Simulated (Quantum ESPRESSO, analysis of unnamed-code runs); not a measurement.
# MgF2 (P4_2/mnm), nudged elastic band: V_F hop (2.8 Å) (q = 0) (Quantum ESPRESSO), part 2 of 3

Aim: the barrier of one jump in MgF2 (P4_2/mnm) at charge 0: V_F hop (2.8 Å). The model is a cell of 72 host atoms with 1 F taken out; F is the atom that moves.

Quantum ESPRESSO 7.5; Quantum ESPRESSO plane-wave DFT, PBEsol, GBRV 1.5 PBEsol potentials; nudged elastic band between two relaxed defect structures.

So far: Set-up; Relaxation of the start point, charge 0.

## (3) Relaxation of the end point, charge 0

Level of this step: Quantum ESPRESSO plane-wave DFT, PBEsol, GBRV 1.5 PBEsol potentials; relaxation of all atoms of a defect supercell (Quantum ESPRESSO).

The end point is relaxed in the same cell and settings, so that the two energies compare. Atoms more than 3.2 Å from the middle of the hop start where the first relaxation left them, the nearer ones on or close to their ideal places, with small random displacements.

Contents of pw.in:

```
&CONTROL
  calculation = 'relax'
  prefix = 'pwscf'
  outdir = './tmp'
  pseudo_dir = './pseudo'
  tprnfor = .true.
  disk_io = 'low'
  nstep = 70
  forc_conv_thr = 0.0012
  etot_conv_thr = 0.0001
/
&SYSTEM
  ibrav = 0
  nat = 71
  ntyp = 2
  ecutwfc = 36
  ecutrho = 288
  nbnd = 289
  occupations = 'fixed'
  nspin = 2
  starting_magnetization(1) = 0.05
  starting_magnetization(2) = 0.0714
  tot_magnetization = 1
  nosym = .true.
/
&ELECTRONS
  conv_thr = 7d-08
  electron_maxstep = 100
  mixing_beta = 0.3
/
&IONS
  ion_dynamics = 'bfgs'
/
ATOMIC_SPECIES
Mg    24.3050 mg_pbesol_v1.4.uspp.F.UPF
F     18.9984 f_pbesol_v1.4.uspp.F.UPF
CELL_PARAMETERS angstrom
   9.1949209707    0.0000000000    0.0000000000
   0.0000000000    9.1949209707    0.0000000000
   0.0000000000    0.0000000000    9.1306547926
ATOMIC_POSITIONS crystal
Mg     0.2496007974    0.2495512736    0.1664543797
Mg    -0.0002377159   -0.0000173108   -0.0000171520
[... 12 atom lines left out ...]
F      0.3478523217    0.3493752142    0.6667833743
[... 9 atom lines left out ...]
Mg     0.2502323828    0.7499961400    0.5010699107
[... 6 atom lines left out ...]
F      0.3494365418    0.8486629511    0.6660525345
F      0.4006026836    0.5984925061    0.8340103029
[... 13 atom lines left out ...]
F      0.5976565238    0.4019704898    0.4996360725
[... 5 atom lines left out ...]
F      0.5989577450    0.4013681959    0.8323243640
[... 6 atom lines left out ...]
Mg     0.7496976097    0.7497362367    0.4989820594
Mg     0.4990534702    0.5005207158    0.3332070859
[... 2 atom lines left out ...]
F      0.6510886133    0.6524589135    0.3335397921
F      0.5977804638    0.9008703883    0.5005103889
[... 1 atom line left out ...]
Mg     0.5004279767    0.5009613604    0.6663901393
[... 2 atom lines left out ...]
F      0.4015634492    0.5974847090    0.4997565564
F      0.5995629948    0.9012113114    0.8343352045
K_POINTS gamma
```

Started as:

```sh
> OMP_NUM_THREADS=1 mpirun -n 4 pw.x -in pw.in > pw.out
```

The program printed:

```text
[shortened: banners, details of potentials and solvers, and blank lines are left out]
[banner, memory and clock lines left out]
     gamma-point specific algorithms are used
     Message from routine setup:
     the system is metallic, specify occupations
     one sub-group per band group will be used
     bravais-lattice index     =            0
     lattice parameter (alat)  =      17.3759  a.u.
     unit-cell volume          =    5209.4818 (a.u.)^3
     number of atoms/cell      =           71
     number of atomic types    =            2
     number of electrons       =       569.00 (up: 285.00, down: 284.00)
     number of Kohn-Sham states=          289
     kinetic-energy cutoff     =      36.0000  Ry
     charge density cutoff     =     288.0000  Ry
     scf convergence threshold =      7.0E-08
     mixing beta               =       0.3000
     number of iterations used =            8  plain     mixing
     energy convergence thresh.=      1.0E-04
     force convergence thresh. =      1.2E-03
     Exchange-correlation= SLA  PW   PSX  PSC
                           (   1   4  10   8   0   0   0)
     nstep                     =           70
     crystal axes: (cart. coord. in units of alat)
               a(1) = (   1.000000   0.000000   0.000000 )
               a(2) = (   0.000000   1.000000   0.000000 )
               a(3) = (   0.000000   0.000000   0.993011 )
     PseudoPot. # 1 for Mg read from file:
     mg_pbesol_v1.4.uspp.F.UPF
     Pseudo is Ultrasoft, Zval = 10.0
[...]
PseudoPot. # 2 for F  read from file:
     f_pbesol_v1.4.uspp.F.UPF
     Pseudo is Ultrasoft, Zval =  7.0
     atomic species   valence    mass     pseudopotential
     Mg               10.00    24.30500     Mg( 1.00)
     F                 7.00    18.99840     F ( 1.00)
     Starting magnetic structure
     atomic species   magnetization
     Mg              0.050
     F               0.071
     No symmetry found
     site n.     atom                  positions (alat units)
         1        Mg     tau(   1) = (   0.2496008   0.2495513   0.1652910  )
         2        Mg     tau(   2) = (  -0.0002377  -0.0000173  -0.0000170  )
[...]
number of k points=     1
                       cart. coord. in units 2pi/alat
        k(    1) = (   0.0000000   0.0000000   0.0000000), wk =   1.0000000
     Dense  grid:   214989 G-vectors     FFT dimensions: (  96,  96,  96)
     Smooth grid:    75957 G-vectors     FFT dimensions: (  72,  72,  72)
     Generating pointlists ...
     new r_m :   0.0880 (alat units)  1.5288 (a.u.) for type    1
     new r_m :   0.0880 (alat units)  1.5288 (a.u.) for type    2
     starting charge     561.7945, renormalised to     569.0000
     Self-consistent Calculation
     iteration #  1     ecut=    36.00 Ry     beta= 0.30
     total energy              =   -5293.03698026 Ry
     estimated scf accuracy    <       5.19055511 Ry
     total magnetization       =     1.00 Bohr mag/cell
[...]
iteration # 12     ecut=    36.00 Ry     beta= 0.30
[...]
k = 0.0000 0.0000 0.0000 (  9503 PWs)   bands (ev):
   -68.4290 -68.3623 -68.3404 -68.2198 -68.2086 -68.2068 -68.2014 -68.1996
   -68.1972 -68.1941 -68.1935 -68.1931 -68.1929 -68.1912 -68.1881 -68.1865
[...]
k = 0.0000 0.0000 0.0000 (  9503 PWs)   bands (ev):
   -68.4075 -68.3406 -68.3187 -68.2194 -68.2075 -68.2066 -68.2009 -68.1992
   -68.1968 -68.1936 -68.1933 -68.1926 -68.1924 -68.1908 -68.1879 -68.1863
[...]
highest occupied, lowest unoccupied level (ev):     7.1988    8.5224
!    total energy              =   -5293.61621323 Ry
     estimated scf accuracy    <          1.6E-09 Ry
[...]
total magnetization       =     1.00 Bohr mag/cell
     absolute magnetization    =     1.02 Bohr mag/cell
     convergence has been achieved in  12 iterations
     Forces acting on atoms (cartesian axes, Ry/au):
     atom    1 type  1   force =     0.00083951    0.00070317   -0.00073012
     atom    2 type  1   force =     0.00042842   -0.00009267    0.00015690
[...]
Total force =     0.022908     Total SCF correction =     0.000127
[...]
number of scf cycles    =   1
     number of bfgs steps    =   0
     energy             new  =   -5293.6162132287 Ry
     new trust radius        =       0.0090391841 bohr
[...]
ATOMIC_POSITIONS (crystal)
Mg               0.2496491119        0.2495917415        0.1664120649
Mg              -0.0002130596       -0.0000226441       -0.0000080588
[...]
Self-consistent Calculation
[...]
k = 0.0000 0.0000 0.0000 (  9503 PWs)   bands (ev):
[...]
k = 0.0000 0.0000 0.0000 (  9503 PWs)   bands (ev):
[...]
highest occupied, lowest unoccupied level (ev):     7.2343    8.5425
!    total energy              =   -5293.61697643 Ry
[...]
convergence has been achieved in   6 iterations
     Forces acting on atoms (cartesian axes, Ry/au):
[...]
Total force =     0.010397     Total SCF correction =     0.000157
[...]
number of scf cycles    =   3
     number of bfgs steps    =   2
     energy             old  =   -5293.6166587572 Ry
     energy             new  =   -5293.6169764348 Ry
     CASE: energy            _new < energy            _old
     new trust radius        =       0.0149146538 bohr
[...]
ATOMIC_POSITIONS (crystal)
[...]
Self-consistent Calculation
[...]
k = 0.0000 0.0000 0.0000 (  9503 PWs)   bands (ev):
[...]
k = 0.0000 0.0000 0.0000 (  9503 PWs)   bands (ev):
[...]
highest occupied, lowest unoccupied level (ev):     7.2673    8.5598
!    total energy              =   -5293.61726184 Ry
[...]
convergence has been achieved in   6 iterations
     Forces acting on atoms (cartesian axes, Ry/au):
[...]
Total force =     0.006198     Total SCF correction =     0.000100
[...]
number of scf cycles    =   5
     number of bfgs steps    =   4
     energy             old  =   -5293.6172052744 Ry
     energy             new  =   -5293.6172618422 Ry
     CASE: energy            _new < energy            _old
     new trust radius        =       0.0068345361 bohr
[...]
ATOMIC_POSITIONS (crystal)
[...]
Self-consistent Calculation
[...]
Magnetic moment per site  (integrated on atomic sphere of radius R)
     atom   1 (R=0.088)  charge=  8.0514  magn=  0.0002
     atom   2 (R=0.088)  charge=  8.0515  magn=  0.0002
[...]
End of self-consistent calculation
 ------ SPIN UP ------------
          k = 0.0000 0.0000 0.0000 (  9503 PWs)   bands (ev):
   -68.3818 -68.3460 -68.3419 -68.2349 -68.1985 -68.1942 -68.1940 -68.1937
   -68.1925 -68.1919 -68.1905 -68.1904 -68.1891 -68.1890 -68.1881 -68.1879
[...]
11.4117
 ------ SPIN DOWN ----------
          k = 0.0000 0.0000 0.0000 (  9503 PWs)   bands (ev):
   -68.3606 -68.3249 -68.3206 -68.2338 -68.1980 -68.1936 -68.1936 -68.1935
   -68.1923 -68.1913 -68.1899 -68.1899 -68.1889 -68.1885 -68.1877 -68.1874
[...]
11.6578
     highest occupied, lowest unoccupied level (ev):     7.2794    8.5646
!    total energy              =   -5293.61739794 Ry
[...]
The total energy is the sum of the following terms:
     one-electron contribution =   -3375.04797636 Ry
     hartree contribution      =    1872.72821571 Ry
     xc contribution           =    -838.31260997 Ry
     ewald contribution        =   -2952.98502732 Ry
[...]
convergence has been achieved in   7 iterations
     Forces acting on atoms (cartesian axes, Ry/au):
     atom    1 type  1   force =     0.00018260    0.00023598    0.00021976
     atom    2 type  1   force =    -0.00007551    0.00028087   -0.00012590
[...]
Total force =     0.004843     Total SCF correction =     0.000046
     Energy error            =      6.9E-05 Ry
     Gradient error          =      1.1E-03 Ry/Bohr
     bfgs converged in   7 scf cycles and   6 bfgs steps
     (criteria: energy <  1.0E-04 Ry, force <  1.2E-03 Ry/Bohr)
     End of BFGS Geometry Optimization
     Final energy             =   -5293.6173979437 Ry
Begin final coordinates
ATOMIC_POSITIONS (crystal)
Mg               0.2499493715        0.2498750123        0.1664808584
Mg               0.0003479549        0.0001485786        0.0001785917
[...]
End final coordinates
```

Step by step:

```tsv
step	energy less that of the first step (eV)
0	0.0000
1	-0.0061
2	-0.0104
3	-0.0135
4	-0.0143
5	-0.0152
6	-0.0161
```

The atoms that moved most (Å):

```tsv
atom	dx	dy	dz	length
F68	-0.021	-0.016	-0.010	0.028
F50	0.007	-0.018	-0.001	0.019
F33	0.014	0.003	-0.010	0.017
F64	-0.001	-0.008	-0.013	0.015
F27	-0.009	-0.006	-0.011	0.015
F32	-0.012	0.002	0.009	0.015
F70	0.001	0.013	0.005	0.014
Mg66	-0.003	0.008	0.010	0.013
```

Neighbours of F70 at the end:

```tsv
atom	distance (Å)
Mg25	1.970
Mg67	1.985
Mg61	1.995
F47	2.561
F27	2.797
F15	2.798
F28	2.798
F34	2.800
F32	2.800
F64	2.801
F9	2.804
```

This step gave:

```yaml
total_moment: 1.0000 μB
integral_of_the_absolute_spin_density: 1.016 μB
highest_filled_level: 7.279 eV
lowest_empty_level: 8.565 eV
r_m_s_move_of_the_farther_half_of_the_atoms: 0.002719 Å
largest_move_from_the_ideal_geometry_of_this_structure_a_common_shift_of_the_far_atoms_taken_out: 0.02860 Å
```

The relaxation gained 0.016 eV and ended with a largest force component of 0.028 eV/Å. The end lies within 1 meV of the start.

(Continued in part 3 of 3.)

[Logs are printed without paths, hosts, clocks, repeated set-up lines and the standing remarks that a program may print on its own settings, such as how far it seeks lower states.]

[Hosts, paths, dates, database ids (printed as entryN), source tags and the programs' standing remarks are cut or masked in the printed files.]
